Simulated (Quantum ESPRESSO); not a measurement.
# ZnS (F-43m): what a setting does to the phonons, part 4 of 7

Wanted: convergence of the phonon frequencies of ZnS (F-43m).

Quantum ESPRESSO 7.5; DFT LDA, scalar-relativistic, plane waves, PseudoDojo norm-conserving pseudopotentials.

So far. Step 18 (Zone-centre response, cutoff 105 Ry): The highest optical mode without the LO-TO term lies at 291.2 cm⁻¹, +0.0 from the run before. Step 19 (The series together: ecutwfc): The loosest runs are far off; in its optical modes the run next to the reference lies 0.00 cm⁻¹ from it. The relaxed cell has a = 5.298 Å (conventional setting).

The database entry behind the starting cell differs from later determinations by our own check (about 0.1 % short), so it need not match the best structure at ambient conditions.

## (21) Linear response at Γ, k mesh 2×2×2

The response is a sum over the zone, so the k mesh is scanned at a fixed cell.

It starts from a fresh copy of the ground state of step 20.

ph.in

```
phonons
&INPUTPH
  prefix = 'x'
  outdir = './tmp'
  fildyn = 's.dyn'
  tr2_ph = 1.0d-18
  epsil  = .true.
/
0.000000000000 0.000000000000 0.000000000000
```

The run is started by

```bash
> OMP_NUM_THREADS=1 mpirun -n 8 ph.x -nk 2 -in ph.in > ph.out
```

What it wrote:

```text
[banners, grids, parts of the stress and lines that vanish by symmetry left out]
[banner, memory and clock lines left out]
Program PHONON v.7.5

[...]
Exchange-correlation= PW
                           (   1   4   0   0   0   0   0)
[...]
kinetic-energy cut-off    =      84.0000  Ry
     charge density cut-off    =     336.0000  Ry
     convergence threshold     =      1.0E-18
[...]
Exchange-correlation= PW
                           (   1   4   0   0   0   0   0)
[...]
q = (   0.0000000   0.0000000   0.0000000 )
     25 Sym.Ops. (with q -> -q+G )
     G cutoff =  426.4715  (   6559 G-vectors)     FFT grid: ( 45, 45, 45)
     number of k points=     3
[...]
Mode symmetry, T_d (-43m)  point group:
[...]
Dielectric constant
[...]
End of electric fields calculation
          Dielectric constant in cartesian axis
          (      27.363908969       0.000000000      -0.000000000 )
[...]
Ey  (        0.00000        2.06887       -0.00000 )
      Ez  (        0.00000       -0.00000        2.06887 )
           atom    2  S     Mean Z*:       -7.63298
      Ex  (       -7.63298       -0.00000       -0.00000 )
      Ey  (       -0.00000       -7.63298       -0.00000 )
      Ez  (        0.00000       -0.00000       -7.63298 )
          Effective charges Sum: Mean:       -5.56412
[...]
Effective charges (d Force / dE) in cartesian axis with asr applied:
           atom    1  Zn    Mean Z*:        4.85093
[...]
atom    2  S     Mean Z*:       -4.85093
[...]
q = (    0.000000000   0.000000000   0.000000000 )
[...]
freq (    1) =       0.068258 [THz] =       2.276833 [cm-1]
     freq (    2) =       0.068258 [THz] =       2.276833 [cm-1]
     freq (    3) =       0.068258 [THz] =       2.276833 [cm-1]
     freq (    4) =       8.843442 [THz] =     294.985478 [cm-1]
     freq (    5) =       8.843442 [THz] =     294.985478 [cm-1]
     freq (    6) =       8.843442 [THz] =     294.985478 [cm-1]
[...]
Mode symmetry, T_d (-43m)  point group:
     freq (   1-   3) =          2.3  [cm-1]   --> T_2  G_15 P_4   I+R
     freq (   4-   6) =        295.0  [cm-1]   --> T_2  G_15 P_4   I+R
```

It took 27 s on 8 MPI ranks of Arm Neoverse V2, shared host.

## (22) Self-consistent run for the response, k mesh 3×3×3

scf.in

```
&CONTROL
  calculation = 'scf'
  prefix      = 'x'
  outdir      = './tmp'
  pseudo_dir  = './pseudo'
  tprnfor     = .true.
  tstress     = .true.
/
&SYSTEM
  ibrav       = 0
  nat         = 2
  ntyp        = 2
  ecutwfc     = 84.0
  occupations = 'fixed'
  nbnd        = 15
/
&ELECTRONS
  conv_thr         = 1.0d-12
  mixing_beta      = 0.7
  electron_maxstep = 100
/
ATOMIC_SPECIES
 Zn     65.3800  Zn.upf
 S      32.0600  S.upf
CELL_PARAMETERS angstrom
    -2.648752439    0.000000000    2.648752439
     0.000000000    2.648752439    2.648752439
    -2.648752439    2.648752439    0.000000000
ATOMIC_POSITIONS crystal
 Zn     0.250000000   0.250000000   0.250000000
 S      0.000000000   0.000000000   0.000000000
K_POINTS automatic
 3 3 3 0 0 0
```

The run is started by

```bash
> OMP_NUM_THREADS=1 mpirun -n 8 pw.x -nk 4 -in scf.in > scf.out
```

What it wrote:

```text
[banners, grids, parts of the stress and lines that vanish by symmetry left out]
[banner, memory and clock lines left out]
Program PWSCF v.7.5

[...]
kinetic-energy cutoff     =      84.0000  Ry
     charge density cutoff     =     336.0000  Ry
     scf convergence threshold =      1.0E-12
[...]
Exchange-correlation= SLA  PW   NOGX NOGC
                           (   1   4   0   0   0   0   0)
[...]
24 Sym. Ops. (no inversion) found
[...]
number of k points=     4
[...]
End of self-consistent calculation
[...]
highest occupied, lowest unoccupied level (ev):     8.0205   10.0962
!    total energy              =    -440.06161817 Ry
[...]
convergence has been achieved in  11 iterations
[...]
atom    1 type  1   force =     0.00000000    0.00000000   -0.00000000
     atom    2 type  2   force =     0.00000000   -0.00000000    0.00000000
     Total force =     0.000000     Total SCF correction =     0.000000
[...]
total   stress  (Ry/bohr**3)                   (kbar)     P=       15.13
[...]
XML data file, charge density, pseudopotentials, collected wavefunctions
```

Elapsed: 1.6 s, on 8 MPI ranks; 11 s of CPU time.

## (23) Zone-centre response, k mesh 3×3×3

It starts from a fresh copy of the ground state of step 22.

ph.in is that of step 21.

The run is started by

```bash
> OMP_NUM_THREADS=1 mpirun -n 8 ph.x -nk 4 -in ph.in > ph.out
```

What it wrote:

```text
[banners, grids, parts of the stress and lines that vanish by symmetry left out]
[banner, memory and clock lines left out]
Program PHONON v.7.5

[...]
Exchange-correlation= PW
                           (   1   4   0   0   0   0   0)
[...]
kinetic-energy cut-off    =      84.0000  Ry
     charge density cut-off    =     336.0000  Ry
     convergence threshold     =      1.0E-18
[...]
Exchange-correlation= PW
                           (   1   4   0   0   0   0   0)
[...]
q = (   0.0000000   0.0000000   0.0000000 )
     25 Sym.Ops. (with q -> -q+G )
     G cutoff =  426.4715  (  13113 G-vectors)     FFT grid: ( 45, 45, 45)
     number of k points=     4
[...]
Mode symmetry, T_d (-43m)  point group:
[...]
Dielectric constant
[...]
End of electric fields calculation
          Dielectric constant in cartesian axis
          (      12.491630486      -0.000000000       0.000000000 )
[...]
Ey  (       -0.00000        1.94182       -0.00000 )
      Ez  (       -0.00000       -0.00000        1.94182 )
           atom    2  S     Mean Z*:       -3.80348
      Ex  (       -3.80348       -0.00000       -0.00000 )
      Ey  (       -0.00000       -3.80348        0.00000 )
      Ez  (        0.00000        0.00000       -3.80348 )
          Effective charges Sum: Mean:       -1.86166
[...]
Effective charges (d Force / dE) in cartesian axis with asr applied:
           atom    1  Zn    Mean Z*:        2.87265
[...]
atom    2  S     Mean Z*:       -2.87265
[...]
q = (    0.000000000   0.000000000   0.000000000 )
[...]
freq (    1) =       0.090881 [THz] =       3.031453 [cm-1]
     freq (    2) =       0.090881 [THz] =       3.031453 [cm-1]
     freq (    3) =       0.090881 [THz] =       3.031453 [cm-1]
     freq (    4) =       8.751090 [THz] =     291.904928 [cm-1]
     freq (    5) =       8.751090 [THz] =     291.904928 [cm-1]
     freq (    6) =       8.751090 [THz] =     291.904928 [cm-1]
[...]
Mode symmetry, T_d (-43m)  point group:
     freq (   1-   3) =          3.0  [cm-1]   --> T_2  G_15 P_4   I+R
     freq (   4-   6) =        291.9  [cm-1]   --> T_2  G_15 P_4   I+R
```

The job ended after 24 s (8 MPI ranks; 3.1 min of CPU time).

## (24) Self-consistent run for the response, k mesh 4×4×4

Edit scf.in of step 22 so:

```diff
@@ -32,2 +32,2 @@
 K_POINTS automatic
- 3 3 3 0 0 0
+ 4 4 4 0 0 0
```

The run is started by

```bash
> OMP_NUM_THREADS=1 mpirun -n 8 pw.x -nk 8 -in scf.in > scf.out
```

What it wrote:

```text
[banners, grids, parts of the stress and lines that vanish by symmetry left out]
[banner, memory and clock lines left out]
Program PWSCF v.7.5

[...]
kinetic-energy cutoff     =      84.0000  Ry
     charge density cutoff     =     336.0000  Ry
     scf convergence threshold =      1.0E-12
[...]
Exchange-correlation= SLA  PW   NOGX NOGC
                           (   1   4   0   0   0   0   0)
[...]
24 Sym. Ops. (no inversion) found
[...]
number of k points=     8
[...]
End of self-consistent calculation
[...]
highest occupied, lowest unoccupied level (ev):     7.9557   10.0644
!    total energy              =    -440.07644957 Ry
[...]
convergence has been achieved in  11 iterations
[...]
atom    1 type  1   force =     0.00000000    0.00000000    0.00000000
     atom    2 type  2   force =     0.00000000   -0.00000000    0.00000000
     Total force =     0.000000     Total SCF correction =     0.000000
[...]
total   stress  (Ry/bohr**3)                   (kbar)     P=        3.84
[...]
XML data file, charge density, pseudopotentials, collected wavefunctions
```

The job ended after 2.1 s (8 MPI ranks; 16 s of CPU time).

## (25) Linear response at Γ, k mesh 4×4×4

It starts from a fresh copy of the ground state of step 24.

ph.in is that of step 23.

The run is started by

```bash
> OMP_NUM_THREADS=1 mpirun -n 8 ph.x -nk 8 -in ph.in > ph.out
```

What it wrote:

```text
[banners, grids, parts of the stress and lines that vanish by symmetry left out]
[banner, memory and clock lines left out]
Program PHONON v.7.5

[...]
Exchange-correlation= PW
                           (   1   4   0   0   0   0   0)
[...]
kinetic-energy cut-off    =      84.0000  Ry
     charge density cut-off    =     336.0000  Ry
     convergence threshold     =      1.0E-18
[...]
Exchange-correlation= PW
                           (   1   4   0   0   0   0   0)
[...]
q = (   0.0000000   0.0000000   0.0000000 )
     25 Sym.Ops. (with q -> -q+G )
     G cutoff =  426.4715  (  26229 G-vectors)     FFT grid: ( 45, 45, 45)
     number of k points=     8
[...]
Mode symmetry, T_d (-43m)  point group:
[...]
Dielectric constant
[...]
End of electric fields calculation
          Dielectric constant in cartesian axis
          (       8.721810016      -0.000000000      -0.000000000 )
[...]
Ey  (        0.00000        1.92455       -0.00000 )
      Ez  (        0.00000       -0.00000        1.92455 )
           atom    2  S     Mean Z*:       -2.61325
      Ex  (       -2.61325        0.00000        0.00000 )
      Ey  (        0.00000       -2.61325        0.00000 )
      Ez  (        0.00000        0.00000       -2.61325 )
          Effective charges Sum: Mean:       -0.68870
[...]
Effective charges (d Force / dE) in cartesian axis with asr applied:
           atom    1  Zn    Mean Z*:        2.26890
[...]
atom    2  S     Mean Z*:       -2.26890
[...]
q = (    0.000000000   0.000000000   0.000000000 )
[...]
freq (    1) =       0.052598 [THz] =       1.754489 [cm-1]
     freq (    2) =       0.052598 [THz] =       1.754489 [cm-1]
     freq (    3) =       0.052598 [THz] =       1.754489 [cm-1]
     freq (    4) =       8.735883 [THz] =     291.397703 [cm-1]
     freq (    5) =       8.735883 [THz] =     291.397703 [cm-1]
     freq (    6) =       8.735883 [THz] =     291.397703 [cm-1]
[...]
Mode symmetry, T_d (-43m)  point group:
     freq (   1-   3) =          1.8  [cm-1]   --> T_2  G_15 P_4   I+R
     freq (   4-   6) =        291.4  [cm-1]   --> T_2  G_15 P_4   I+R
```

Elapsed: 37 s, on 8 MPI ranks; 4.9 min of CPU time.

## (26) Ground state, k mesh 6×6×6

Edit scf.in of step 24 so:

```diff
@@ -32,2 +32,2 @@
 K_POINTS automatic
- 4 4 4 0 0 0
+ 6 6 6 0 0 0
```

The run is started by

```bash
> OMP_NUM_THREADS=1 mpirun -n 8 pw.x -nk 8 -in scf.in > scf.out
```

What it wrote:

```text
[banners, grids, parts of the stress and lines that vanish by symmetry left out]
[banner, memory and clock lines left out]
Program PWSCF v.7.5

[...]
kinetic-energy cutoff     =      84.0000  Ry
     charge density cutoff     =     336.0000  Ry
     scf convergence threshold =      1.0E-12
[...]
Exchange-correlation= SLA  PW   NOGX NOGC
                           (   1   4   0   0   0   0   0)
[...]
24 Sym. Ops. (no inversion) found
[...]
number of k points=    16
[...]
End of self-consistent calculation
[...]
highest occupied, lowest unoccupied level (ev):     7.9306   10.0522
!    total energy              =    -440.08040872 Ry
[...]
convergence has been achieved in  10 iterations
[...]
atom    1 type  1   force =     0.00000000    0.00000000    0.00000000
     atom    2 type  2   force =     0.00000000    0.00000000   -0.00000000
     Total force =     0.000000     Total SCF correction =     0.000000
[...]
total   stress  (Ry/bohr**3)                   (kbar)     P=        0.27
[...]
XML data file, charge density, pseudopotentials, collected wavefunctions
```

It took 3 s on 8 MPI ranks; 23 s of CPU time.

## (27) Linear response at Γ, k mesh 6×6×6

It starts from a fresh copy of the ground state of step 26.

ph.in is that of step 25.

The run is started by

```bash
> OMP_NUM_THREADS=1 mpirun -n 8 ph.x -nk 8 -in ph.in > ph.out
```

What it wrote:

```text
[banners, grids, parts of the stress and lines that vanish by symmetry left out]
[banner, memory and clock lines left out]
Program PHONON v.7.5

[...]
Exchange-correlation= PW
                           (   1   4   0   0   0   0   0)
[...]
kinetic-energy cut-off    =      84.0000  Ry
     charge density cut-off    =     336.0000  Ry
     convergence threshold     =      1.0E-18
[...]
Exchange-correlation= PW
                           (   1   4   0   0   0   0   0)
[...]
q = (   0.0000000   0.0000000   0.0000000 )
     25 Sym.Ops. (with q -> -q+G )
     G cutoff =  426.4715  (  26229 G-vectors)     FFT grid: ( 45, 45, 45)
     number of k points=    16
[...]
Mode symmetry, T_d (-43m)  point group:
[...]
Dielectric constant
[...]
End of electric fields calculation
          Dielectric constant in cartesian axis
          (       6.746329482      -0.000000000       0.000000000 )
[...]
Ey  (        0.00000        1.91392       -0.00000 )
      Ez  (        0.00000        0.00000        1.91392 )
           atom    2  S     Mean Z*:       -2.02139
      Ex  (       -2.02139        0.00000        0.00000 )
      Ey  (        0.00000       -2.02139        0.00000 )
      Ez  (        0.00000        0.00000       -2.02139 )
          Effective charges Sum: Mean:       -0.10747
[...]
Effective charges (d Force / dE) in cartesian axis with asr applied:
           atom    1  Zn    Mean Z*:        1.96766
[...]
atom    2  S     Mean Z*:       -1.96766
[...]
q = (    0.000000000   0.000000000   0.000000000 )
[...]
freq (    1) =      -0.039531 [THz] =      -1.318610 [cm-1]
     freq (    2) =      -0.039531 [THz] =      -1.318610 [cm-1]
     freq (    3) =      -0.039531 [THz] =      -1.318610 [cm-1]
     freq (    4) =       8.730052 [THz] =     291.203175 [cm-1]
     freq (    5) =       8.730052 [THz] =     291.203175 [cm-1]
     freq (    6) =       8.730052 [THz] =     291.203175 [cm-1]
[...]
Mode symmetry, T_d (-43m)  point group:
     freq (   1-   3) =         -1.3  [cm-1]   --> T_2  G_15 P_4   I+R
     freq (   4-   6) =        291.2  [cm-1]   --> T_2  G_15 P_4   I+R
```

Run time: 67 s. Hardware: 8 MPI ranks; 9 min of CPU time.

## (28) Self-consistent run for the response, k mesh 8×8×8

Edit scf.in of step 26 so:

```diff
@@ -32,2 +32,2 @@
 K_POINTS automatic
- 6 6 6 0 0 0
+ 8 8 8 0 0 0
```

The run is started by

```bash
> OMP_NUM_THREADS=1 mpirun -n 8 pw.x -nk 8 -in scf.in > scf.out
```

What it wrote:

```text
[banners, grids, parts of the stress and lines that vanish by symmetry left out]
[banner, memory and clock lines left out]
Program PWSCF v.7.5

[...]
kinetic-energy cutoff     =      84.0000  Ry
     charge density cutoff     =     336.0000  Ry
     scf convergence threshold =      1.0E-12
[...]
Exchange-correlation= SLA  PW   NOGX NOGC
                           (   1   4   0   0   0   0   0)
[...]
24 Sym. Ops. (no inversion) found
[...]
number of k points=    29
[...]
End of self-consistent calculation
[...]
highest occupied, lowest unoccupied level (ev):     7.9280   10.0510
!    total energy              =    -440.08068500 Ry
[...]
convergence has been achieved in  10 iterations
[...]
atom    1 type  1   force =    -0.00000000   -0.00000000    0.00000000
     atom    2 type  2   force =     0.00000000    0.00000000   -0.00000000
     Total force =     0.000000     Total SCF correction =     0.000000
[...]
total   stress  (Ry/bohr**3)                   (kbar)     P=        0.02
[...]
XML data file, charge density, pseudopotentials, collected wavefunctions
```

The job ended after 4.8 s (8 MPI ranks; 37 s of CPU time).

## (29) Linear response at Γ, k mesh 8×8×8

It starts from a fresh copy of the ground state of step 28.

ph.in is that of step 27.

The run is started by

```bash
> OMP_NUM_THREADS=1 mpirun -n 8 ph.x -nk 8 -in ph.in > ph.out
```

What it wrote:

```text
[banners, grids, parts of the stress and lines that vanish by symmetry left out]
[banner, memory and clock lines left out]
Program PHONON v.7.5

[...]
Exchange-correlation= PW
                           (   1   4   0   0   0   0   0)
[...]
kinetic-energy cut-off    =      84.0000  Ry
     charge density cut-off    =     336.0000  Ry
     convergence threshold     =      1.0E-18
[...]
Exchange-correlation= PW
                           (   1   4   0   0   0   0   0)
[...]
q = (   0.0000000   0.0000000   0.0000000 )
     25 Sym.Ops. (with q -> -q+G )
     G cutoff =  426.4715  (  26229 G-vectors)     FFT grid: ( 45, 45, 45)
     number of k points=    29
[...]
Mode symmetry, T_d (-43m)  point group:
[...]
Dielectric constant
[...]
End of electric fields calculation
          Dielectric constant in cartesian axis
          (       6.348306245       0.000000000      -0.000000000 )
[...]
Ey  (        0.00000        1.90974       -0.00000 )
      Ez  (        0.00000       -0.00000        1.90974 )
           atom    2  S     Mean Z*:       -1.92896
      Ex  (       -1.92896        0.00000        0.00000 )
      Ey  (       -0.00000       -1.92896        0.00000 )
      Ez  (        0.00000        0.00000       -1.92896 )
          Effective charges Sum: Mean:       -0.01922
[...]
Effective charges (d Force / dE) in cartesian axis with asr applied:
           atom    1  Zn    Mean Z*:        1.91935
[...]
atom    2  S     Mean Z*:       -1.91935
[...]
q = (    0.000000000   0.000000000   0.000000000 )
[...]
freq (    1) =      -0.084804 [THz] =      -2.828750 [cm-1]
     freq (    2) =      -0.084804 [THz] =      -2.828750 [cm-1]
     freq (    3) =      -0.084804 [THz] =      -2.828750 [cm-1]
     freq (    4) =       8.729402 [THz] =     291.181508 [cm-1]
     freq (    5) =       8.729402 [THz] =     291.181508 [cm-1]
     freq (    6) =       8.729402 [THz] =     291.181508 [cm-1]
[...]
Mode symmetry, T_d (-43m)  point group:
     freq (   1-   3) =         -2.8  [cm-1]   --> T_2  G_15 P_4   I+R
     freq (   4-   6) =        291.2  [cm-1]   --> T_2  G_15 P_4   I+R
```

Elapsed: 2.2 min, on 8 MPI ranks; 17 min of CPU time.

## (30) Linear response at Γ, k mesh 12×12×12

It starts from a fresh copy of the ground state of step 4.

ph.in is that of step 29.

What it wrote:

```text
[banners, grids, parts of the stress and lines that vanish by symmetry left out]
[banner, memory and clock lines left out]
Program PHONON v.7.5

[...]
Exchange-correlation= PW
                           (   1   4   0   0   0   0   0)
[...]
kinetic-energy cut-off    =      84.0000  Ry
     charge density cut-off    =     336.0000  Ry
     convergence threshold     =      1.0E-18
[...]
Exchange-correlation= PW
                           (   1   4   0   0   0   0   0)
[...]
q = (   0.0000000   0.0000000   0.0000000 )
     25 Sym.Ops. (with q -> -q+G )
     G cutoff =  426.4715  (  26229 G-vectors)     FFT grid: ( 45, 45, 45)
     number of k points=    72
[...]
Mode symmetry, T_d (-43m)  point group:
[...]
Dielectric constant
[...]
End of electric fields calculation
          Dielectric constant in cartesian axis
          (       6.227268596      -0.000000000      -0.000000000 )
          (       0.000000000       6.227268596      -0.000000000 )
          (      -0.000000000      -0.000000000       6.227268596 )
          Effective charges (d Force / dE) in cartesian axis without acoustic sum rule applied (asr)
           atom    1  Zn    Mean Z*:        1.90793
      Ex  (        1.90793       -0.00000       -0.00000 )
      Ey  (       -0.00000        1.90793        0.00000 )
      Ez  (       -0.00000        0.00000        1.90793 )
           atom    2  S     Mean Z*:       -1.90894
      Ex  (       -1.90894        0.00000       -0.00000 )
      Ey  (        0.00000       -1.90894       -0.00000 )
      Ez  (       -0.00000       -0.00000       -1.90894 )
          Effective charges Sum: Mean:       -0.00101
[...]
Effective charges (d Force / dE) in cartesian axis with asr applied:
           atom    1  Zn    Mean Z*:        1.90844
[...]
atom    2  S     Mean Z*:       -1.90844
[...]
Representation #   1 modes #   1   2   3
[...]
End of self-consistent calculation
     Convergence has been achieved
     Representation #   2 modes #   4   5   6
[...]
[... iterations left out ...]
      iter #   5   av.it.:  18.6
      thresh= 1.481E-06 alpha_mix =  0.700 |ddv_scf|^2 =  1.200E-12
```

It took 4.4 min on 8 MPI ranks.

The run was cut off at its time limit.

[end of part 4 of 7]

[Host names and launcher messages were left out of these logs when they were recorded.]

[Logs are printed without paths, hosts, clocks, repeated set-up lines and the standing remarks that a program may print on its own settings, such as how far it seeks lower states.]

[Hosts, paths, dates, database ids (printed as entryN), source tags and the programs' standing remarks are cut or masked in the printed files.]
